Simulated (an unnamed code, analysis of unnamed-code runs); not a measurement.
Computed results, one entry a study.

## A hop of F in BaBrF (P4/nmm), charge +1

The cell holds 47 atoms: 16 Ba, 16 Br and 15 F. Cell: a = 8.915 Å, b = 8.915 Å, c = 14.777 Å, α = 90.0°, β = 90.0°, γ = 90.0°. It derives from BaBrF (space group P4/nmm). Nearest the centre at fractional (0.625, 0.375, 0.500): F35 at 1.52 Å, Ba44 at 2.26 Å, Ba25 at 2.26 Å, Br34 at 2.86 Å, Br39 at 2.87 Å, F24 at 3.47 Å, F36 at 3.47 Å, F47 at 3.52 Å. The cell carries charge +1.

- method: plane-wave PAW DFT, PBEsol; relaxation of all atoms of a defect supercell at fixed charge in a uniform background (and 3 further levels or steps)
- program: the unnamed code and analysis of the unnamed code runs 0.2.0
- settings of one run: cutoff 420 eV, 1×1×1 k-mesh, hop length ideal 3.15193 Å
- cost: 8 runs, 18 min in all on 4 threads of Arm Neoverse V2, shared host (the runs of this entry)
- notes: The cell carries charge +1 in a uniform background. One k-point samples the zone, so gaps and level spacings can miss the band edges. What this leaves open: periodic copies of the defect are only 8.9 Å apart; spin–orbit coupling, which can matter with heavy atoms, is left out.
- barrier forward: 0.64 eV
- barrier backward: 0.64 eV
- end less start: 0.00 eV
- hop length: 3.04 Å
- band iterations, as the log counts them: 12
- barrier from single points, PBEsol, denser k-mesh: 0.65 eV

The top of the band lies 0.64 eV above the start and 0.64 eV above the end, which are alike in energy and neighbours. With an assumed prefactor of 1e13 per second it gives one hop a second along this one path at about 250 K; whether such hops link up through the crystal wasn't checked.

[Hosts, paths, dates, database ids (printed as entryN), source tags and the programs' standing remarks are cut or masked in the printed files.]
